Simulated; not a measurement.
# BP (F-43m): V_B-H2, q = +1, part 2 of 2

Wanted: the geometry of V_B-H2 at charge +1 in BP (F-43m), and the states that it brings. We take a cell of 54 host atoms with 1 B taken out and 2 H put in.

Plane-wave PAW DFT, r2SCAN; relaxation and single points of a defect supercell at fixed charge in a uniform background.

So far. Step 2 (Relaxing the atoms, r2SCAN): Neighbours of the added atoms: H54: P22 1.39, H55 1.48, P40 2.38 Å; H55: P24 1.40, H54 1.48, P28 2.36 Å.

### Step 3. Single point

Level of this step: plane-wave PAW DFT, r2SCAN; single point of a charged defect supercell on the structure relaxed with r2SCAN; PAW set soft_1.

This run also reports how far each state near the gap is spread.

qp1.point/input.yaml reads:

```yaml
crystal:
  checkpoint: "../qp1.relax.run"
  host: checkpoint
total_charge: 1
basis:
  ecutwfc: 500
  xc_grid: 2
hamiltonian:
  xc: r2scan
  pseudopotentials: { kind: paw, paw: { folder: soft_1 } }
kpoints:
  mp_grid: { grid: [2, 2, 2], shift: [0.5, 0.5, 0.5] }
scf:
  occupations: { method: fixed }
  max_iter: 60
output:
  forces: true
  eigenvalues: true
  charged_corrections:
    epsilon: 9.31
    static_epsilon: 9.42
    defect_position: [0.666667, 0.333333, 0.666667]
  eigenstates: { localisation: true }
  populations: true
checkpoint:
  read: "../qp1.relax.run"
  write: "../qp1.point.run"
  compress: false
  write_wavefunctions: false
  write_every: 100000
```

The run is started by

```sh
$ dft run input.yaml --threads 4 --pin off --max-ram 7536MiB --backend cpu --events-out ev --progress --plain --runs-dir out
```

Numbers of over 12 decimals in the logs are rounded to 6 here.

Output:

```text
[...]
crystal.checkpoint: the structure is that of <dir>, a `relax` run, at its step 10: its result, under r2scan at a charge of 1 e; 55 atoms read, 0 with a starting moment; crystal.structure_sha256 for this input is
[...]
Crystal: 55 atoms, lattice volume = 630.129 Å³
Basis set: ecut = 500 eV, 16049 PW (Γ), exchange–correlation on 144×144×144 points (8 copies of the dense FFT grid, shifted against one another)
Bands: 162, of which v1, the nominal top of the filled ones, is band 107 counted from 1 (106 counted from 0)
Symmetry: 1 space group operations
[...]
k-points: 4 of 8 (time reversal used)
[...]
SCF iter   1: F=—  HF=-24631.724136 eV  |F-HF|=—  |Δ(HF+E_count)|=         —  Δρ=1.33e-6  dr2=8.46e-9  dr2_τ=1.59e-10  ethr=1.26e-11  ⟨swp⟩=3.0  Hψ=1523  notcnv=0
[...]
SCF iter   2: F=-24631.724136 eV  HF=-24631.724136 eV  |F-HF|=2.62e-9  |Δ(HF+E_count)|=   4.14e-9  Δρ=8.45e-7  dr2=3.48e-9  dr2_τ=6.48e-11  ethr=3.95e-12  ⟨swp⟩=2.8  Hψ=1097  notcnv=0
SCF 1 converged in 2 iterations: F = -24631.724136 eV  dr2 = 3.48e-9
[...]
SCF converged after 2 iterations
Free energy (F): -24631.724136 eV
[...]
Internal energy: -24631.724136 eV  (E = F + TS)
E sigma→0 (E₀):  -24631.724136 eV
Fermi energy:    9.093536 eV
[...]
--- Forces (eV/Å), atoms counted from 1 ---
  atom   1  B      0.00088738    -0.00025101     0.00006655
  atom   2  P     -0.00037069    -0.00080503     0.00015852
  [... 2 atoms left out ...]
  atom   5  B     -0.00147821     0.00076751     0.00227477
  [... 16 atoms left out ...]
  atom  22  P      0.00286127     0.00577947     0.00630496
  [... 1 atom left out ...]
  atom  24  P      0.00833441     0.00611322    -0.00466423
  [... 3 atoms left out ...]
  atom  28  P     -0.00009209    -0.00090320    -0.00064725
  [... 6 atoms left out ...]
  atom  35  B      0.00129372    -0.00164337     0.00329953
  [... 4 atoms left out ...]
  atom  40  P     -0.00093973     0.00029832     0.00155197
  [... 9 atoms left out ...]
  atom  50  B      0.00136907     0.00067846    -0.00094204
  [... 1 atom left out ...]
  atom  52  B      0.00011938     0.00131677     0.00034855
  [... 1 atom left out ...]
  atom  54  H     -0.00294008    -0.00445543    -0.00713867
  atom  55  H     -0.00740120    -0.00554834     0.00641638
  max |Σ_I F_I| component: 5.27e-3 eV/Å
--- Charged-cell corrections in eV (Makov–Payne, q = +1.000 e, ε = 9.310 of the electrons, 9.420 with the ions) ---
[...]
E_corr1          = +0.260537  (monopole, q²α_M/2εL)
  F Makov-Payne    = n/a  (the rows are of the electrons' constant alone; dft place-levels tells what screens the charge)
[...]
--- Band table (eV) ---
[...]
[... further k-points left out ...]
--- Löwdin populations: 55 sites ---
  site symbol       q [e]
     0      B      3.6262
     1      P      4.2669
  [... 2 atoms left out ...]
     4      B      3.6117
  [... 16 atoms left out ...]
    21      P      4.3092
  [... 1 atom left out ...]
    23      P      4.3120
  [... 3 atoms left out ...]
    27      P      4.4709
  [... 6 atoms left out ...]
    34      B      3.6117
  [... 4 atoms left out ...]
    39      P      4.4717
  [... 9 atoms left out ...]
    49      B      3.6201
  [... 1 atom left out ...]
    51      B      3.6253
  [... 1 atom left out ...]
    53      H      1.0007
    54      H      0.9980
  spilling = 0.008418 (of n_electrons = 214.000000)
```

The job ended after 25 s (4 threads of Arm Neoverse V1, shared host; peak memory 2.6 GiB).

From eigenstates.tsv, first k-point; energies on the run's zero. The participation number counts the atoms that a state is spread over, of 55; bands count from 0.

```
spin  band  energy (eV)  occupation  participation  largest share on  share
both   101        7.742        2.00           44.9               P46   0.04
both   102        7.792        2.00           45.9               P42   0.04
both   103        7.988        2.00           51.7               P47   0.03
both   104        8.404        2.00           38.5               P28   0.07
both   105        8.509        2.00           41.5               P40   0.04
both   106        9.094        2.00           32.0               P40   0.09
both   107        9.783        0.00           12.9               P28   0.18
both   108       10.851        0.00           50.6               P22   0.04
both   109       11.028        0.00           52.1                P8   0.03
both   110       11.054        0.00           53.1               P44   0.03
both   111       11.326        0.00           49.9               P20   0.03
```

Under r2SCAN at the first k-point of a 2×2×2 shifted mesh, the highest filled state is spread over 32 of 55 atoms, and the lowest empty one, 0.69 eV above it, is spread over 13 of 55 atoms.

Löwdin populations of the atoms near the centre, and their excess over far atoms of the same element, which can also hold differences between inequivalent host sites (the log counts sites from 0):

```csv
atom,distance from the centre (Å),electrons,excess
H54,0.78,1.001,-
H55,0.79,0.998,-
P28,2.09,4.471,0.196
P40,2.11,4.472,0.197
P22,2.13,4.309,0.034
P24,2.13,4.312,0.037
B35,3.17,3.612,-0.014
B5,3.19,3.612,-0.014
```

From the caveats of place-levels on the r2SCAN run of this state at a 2×2×2 shifted mesh, each cut to its opening words:

- charge +1: it parts from the run at its places by a charge that spreads by about 2.1 Å along one vector (1.4 Å or more is wide), by its potential at epsilon 9.31, taken [...]
- charge +1: its alignment with the host at atomic sites is doubtful: the mean over the far sites moves by -0.1054 eV from their farther parts to their nearer, more than [...]

### Step 4. Results

| Quantity | Value |
| --- | --- |
| charge | +1 |
| total moment | none, the run has no spin polarisation |
| energy gained in the first finished relaxation of this state as set up | 3.45 eV, from the start as set up |
| largest displacement from the places given at the start | 0.37 Å |
| atoms nearest to the centre | H 0.78, H 0.79, P 2.09, P 2.11, P 2.13, P 2.13 Å |
| highest filled state at the first k-point | spread over 32 of 55 atoms |
| lowest empty state at the first k-point | 0.69 eV above it, spread over 13 of 55 atoms |

At charge +1 the cell relaxes by 3.45 eV from its start (a figure that depends in part on that start) in its first finished relaxation; after the last one (r2SCAN) atoms stand up to 0.37 Å from the places given at the start; at the first k-point the highest filled state is spread over 32 of 55 atoms and the lowest empty one lies 0.69 eV above it. place-levels (r2SCAN) holds charge +1 at 0 μB (lowest) and 2 μB (0.33 eV over the lowest), and puts (+1/0) at 0.05 eV above the valence top, with a gap of 1.41 eV. The energy fell by 3.445 eV from the randomly displaced start; against the sites as typed, H55 ends farthest off, by 0.37 Å, once the mean shift is taken out. Against a neutral run at the same places, place-levels reads the difference in charge as wide (2.09 Å where it is widest against the cell, wide from 1.36 Å); the carrier so read can be that of either run. Limits: r2SCAN makes the gap too small and tends to spread out bound carriers.

[Logs are printed without paths, hosts, clocks, repeated set-up lines and the standing remarks that a program may print on its own settings, such as how far it seeks lower states.]

[Hosts, paths, dates, database ids (printed as entryN), source tags and the programs' standing remarks are cut or masked in the printed files.]

[A defect's name tells the site on which it was built; relaxed atoms can leave that site.]

[For some hosts the program warned that the k-mesh of the response run may be too coarse for force constants and the static dielectric constant; such warnings are not shown here.]
